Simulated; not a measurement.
# GaP (F-43m): modes against biaxial strain in the (111) plane, part 2 of 2

Aim: how do the optical modes of GaP (F-43m) shift and split under this strain?

DFT PBE, scalar-relativistic, plane waves, PAW; PAW set soft_1.

So far, gap on the k-mesh (eV): step 2 (relaxation) 1.58; step 3 (tight relaxation) 1.58; step 4 (modes at rest) 1.58; step 5 (relaxation of a member: biaxial strain of +4 % in the (111) plane) 0.752. Also mean static dielectric tensor (ions relaxed, fixed cell): step 4 12.9; step 6 (strain 4 %) 14.3.

## (7) Relaxation of a member: biaxial strain of -4 % in the (111) plane (continued)

The steps of the relaxation:

| step | energy less that of the first step (eV) | largest force component (eV/Å) | pressure (GPa) | volume (Å³) |
| --- | --- | --- | --- | --- |
| 1 | 0.0000 | 0.0691 | 6.21 | 38.98 |
| 2 | -0.0011 | 0.0225 | 5.71 | 39.15 |
| 3 | -0.0012 | 0.0024 | 5.64 | 39.17 |
| 4 | -0.0012 | 0.0001 | 5.65 | 39.17 |
| 5* | -0.0012 | 0.0001 | 5.65 | 39.17 |

Relaxation steps marked * repeat the geometry before them on a plane-wave basis chosen anew for their cell, so energy and pressure can jump there.

Forces are held to the 6 operations that the run works with; a distortion that breaks them can't arise in this run.

| conventional cell, symmetrised | before | after | change |
| --- | --- | --- | --- |
| a (Å) | 3.738 | 3.738 | +0.0 % |
| b (Å) | 3.738 | 3.738 | +0.0 % |
| c (Å) | 9.665 | 9.710 | +0.5 % |
| volume (Å³/atom) | 19.49 | 19.58 | +0.5 % |

The relaxed structure:

```
P Ga
1.0
     0.10665    2.74978    2.74978
     2.74978    0.10665    2.74978
     2.74978    2.74978    0.10665
P Ga
1 1
Direct
  0.75281 0.75281 0.75281
  0.99719 0.99719 0.99719
```

This step gave:

| Property | Result |
| --- | --- |
| pressure | 5.653 GPa |
| gap on the k-mesh | 1.156 eV |
| volume per atom | 19.58 Å³ |

The largest force component left is 0.066 meV/Å.

Between step 5 and this run (strain -4 %) the value for the gap on the k-mesh moves from 0.752 eV to 1.16 eV.

## (8) Zone-centre modes of the member: biaxial strain of -4 % in the (111) plane

The zone-centre modes follow for biaxial strain of -4 % in the (111) plane, with the response to a field.

Contents of input.yaml:

```yaml
crystal:
  lattice:
    - [0.1066543385, 2.749783873, 2.749783873]
    - [2.749783873, 0.1066543385, 2.749783873]
    - [2.749783873, 2.749783873, 0.1066543385]
  atoms:
    - { symbol: P, position: [0.7528135978, 0.7528135978, 0.7528135978] }
    - { symbol: Ga, position: [-0.0028135978, -0.0028135978, -0.0028135978] }
kpoints:
  mp_grid: { grid: [12, 12, 12] }
hamiltonian:
  xc: pbe
  pseudopotentials: { kind: paw, paw: { folder: soft_1 } }
scf:
  occupations: { method: fixed }
output:
  eigenvalues: true
phonons:
  method: dfpt
  dielectric: true
  rigid_motions: translations
```

The run is started by

```bash
$ dft run input.yaml --threads 4 --pin off --max-ram 10240MiB --backend cpu --events-out ev --progress --plain --runs-dir out
```

Wall time 50 s (4 threads of Arm Neoverse V1, shared host); peak memory 1.1 GiB; 3.2 min of CPU time.

This step gave:

* sum-rule residual before enforcement: 1.66e-4 eV/Å²
* miss of the charge sum rule: 0.004524 e
* estimated error of the dielectric tensor: 0.04525
* estimated error of the Born charges: 0.02054 e
* highest optical mode at the zone centre (no LO-TO term): 375.3 cm⁻¹
* lowest optical zone-centre mode: 361.2 cm⁻¹
* mean high-frequency dielectric constant: 10.32
* largest Born charge (third of the trace): -2.107 e
* mean static dielectric constant: 12.23
* top of the zone-centre spectrum with the field: 403.8 cm⁻¹

Without the LO-TO term. Patterns of degenerate modes are one choice out of their space. Modes at Γ, with each element's share of the kinetic energy:

| mode | frequency (cm⁻¹) | symmetry | P % | Ga % |
| --- | --- | --- | --- | --- |
| 1 | 0.0 | acoustic | 31 | 69 |
| 2 | 0.0 | acoustic | 31 | 69 |
| 3 | 0.0 | acoustic | 31 | 69 |
| 4 | 361.2 | A1 | 69 | 31 |
| 5 | 375.3 | E | 69 | 31 |
| 6 | 375.3 | E | 69 | 31 |

Transverse modes. Infrared lines, with heights relative to the strongest:

| position (cm⁻¹) | label | relative intensity |
| --- | --- | --- |
| 361 | A1 | 61 |
| 375 | E | 100 |

Without the LO-TO term the lowest optical mode is real, 361 cm⁻¹, and the highest lies at 375.3 cm⁻¹.

The log warns of the k mesh: “the force constants stand on the 12×12×12 k-mesh, whose period is 13.14 times the interband length at k = (0.0000, 0.0000, 0.0000), direct gap 1.653 eV, under 14: take them and everything formed from them as unconverged”. So the frequencies of this run count as unconverged too.

## (9) All members side by side

The members are set side by side, also those not shown above.

Stress is positive in compression; energies are extrapolated to zero smearing, and E0 is that at rest; the axis is the normal of the plane; the edges not held and the atoms are relaxed in each cell. State of the crystal along the series:

| strain (%) | in-plane stress (GPa) | free strain along [111] (%) | E - E0 (meV/atom) | gap on mesh (eV) | ε∞ along the axis | ε∞ across the axis, mean | ε0 along the axis | ε0 across the axis, mean | largest Born charge in size, a third of the trace (e) |
| --- | --- | --- | --- | --- | --- | --- | --- | --- | --- |
| -4 | 8.48 | 1.811 | 41.53 | 1.156 | 10.92 | 10.02 | 13.19 | 11.75 | 2.107 |
| -3 | 6.142 | 1.332 | 22.9 | 1.326 | 10.79 | 10.12 | 13.05 | 11.95 | 2.127 |
| -2 | 3.95 | 0.8711 | 9.97 | 1.477 | 10.69 | 10.25 | 12.95 | 12.2 | 2.148 |
| -1 | 1.904 | 0.428 | 2.445 | 1.546 | 10.62 | 10.42 | 12.87 | 12.5 | 2.171 |
| 0 | 0.006546 | 0 | 0 | 1.578 | 10.62 | 10.62 | 12.85 | 12.85 | 2.196 |
| 1 | -1.747 | -0.4021 | 2.31 | 1.342 | 10.62 | 10.87 | 12.82 | 13.28 | 2.222 |
| 2 | -3.353 | -0.7888 | 9.046 | 1.123 | 10.67 | 11.16 | 12.84 | 13.78 | 2.251 |
| 3 | -4.817 | -1.158 | 19.88 | 0.9258 | 10.76 | 11.49 | 12.89 | 14.36 | 2.281 |
| 4 | -6.14 | -1.511 | 34.49 | 0.7521 | 10.9 | 11.88 | 12.99 | 15.02 | 2.313 |

Without the LO-TO term; optical modes are counted from below at rest and tracked from member to member by their patterns, and modes that stay within 0.3 cm⁻¹ of each other stand once; labels, where given, are those at rest; the edges not held and the atoms are relaxed in each cell. Optical modes along the series:

| strain (%) | optical mode 1 T2, doublet (cm⁻¹) | optical mode 2 T2, singlet (cm⁻¹) |
| --- | --- | --- |
| -4 | 375.3 | 361.2 |
| -3 | 368.3 | 356.1 |
| -2 | 360.9 | 351.7 |
| -1 | 352.9 | 347.9 |
| 0 | 344.6 | 344.6 |
| 1 | 335.9 | 341.9 |
| 2 | 326.8 | 339.6 |
| 3 | 317.5 | 337.7 |
| 4 | 308 | 336.2 |

Value and slope at zero strain of a cubic (a lower polynomial where under five rows exist) through the rows within 2 % of rest. Slopes at rest:

| mode | frequency (cm⁻¹) | shift per percent of strain (cm⁻¹) | shift per GPa of compressive stress (cm⁻¹) |
| --- | --- | --- | --- |
| optical mode 1 T2, doublet | 344.6 | -8.55 | 4.68 |
| optical mode 2 T2, singlet | 344.6 | -2.99 | 1.64 |

## (10) Outcome

| Item | Value |
| --- | --- |
| members | 9 |
| highest optical mode at the zone centre (no LO-TO term), at rest | 344.6 cm⁻¹ |
| biaxial modulus in the (111) plane | 182 GPa |
| optical mode 1 T2, doublet, shift per percent | -8.55 cm⁻¹ |
| optical mode 2 T2, singlet, shift per percent | -2.99 cm⁻¹ |

What this shows: The stress changes by 1.82 GPa for each percent, a biaxial modulus of 182 GPa in the (111) plane. For each percent the free edge responds with -0.42 %. The strain lowers the symmetry: the level at 344.6 cm⁻¹ splits, into 375.3 and 361.2 cm⁻¹ at -4 %. The fastest shift in the table of slopes is -8.6 cm⁻¹ for each percent (optical mode 1 T2, doublet), or 4.7 cm⁻¹ for each GPa of compressive stress. For small strain, the measured shift of a line that Raman or infrared light can see, divided by its slope, estimates the stress, if the state of stress is of this kind. For infrared-active modes these slopes hold for the transverse lines; longitudinal ones carry the field and shift otherwise. With the field response the log warns that the k mesh is coarse for the force constants too, so the frequencies are to be taken as unconverged. These are harmonic frequencies at zero temperature: anharmonic shifts, linewidths and thermal expansion are left out. Only the zone centre was solved, so an instability at another wavevector cannot show here.

[Logs are printed without paths, hosts, clocks, repeated set-up lines and the standing remarks that a program may print on its own settings, such as how far it seeks lower states.]

[Hosts, paths, dates, database ids (printed as entryN), source tags and the programs' standing remarks are cut or masked in the printed files.]
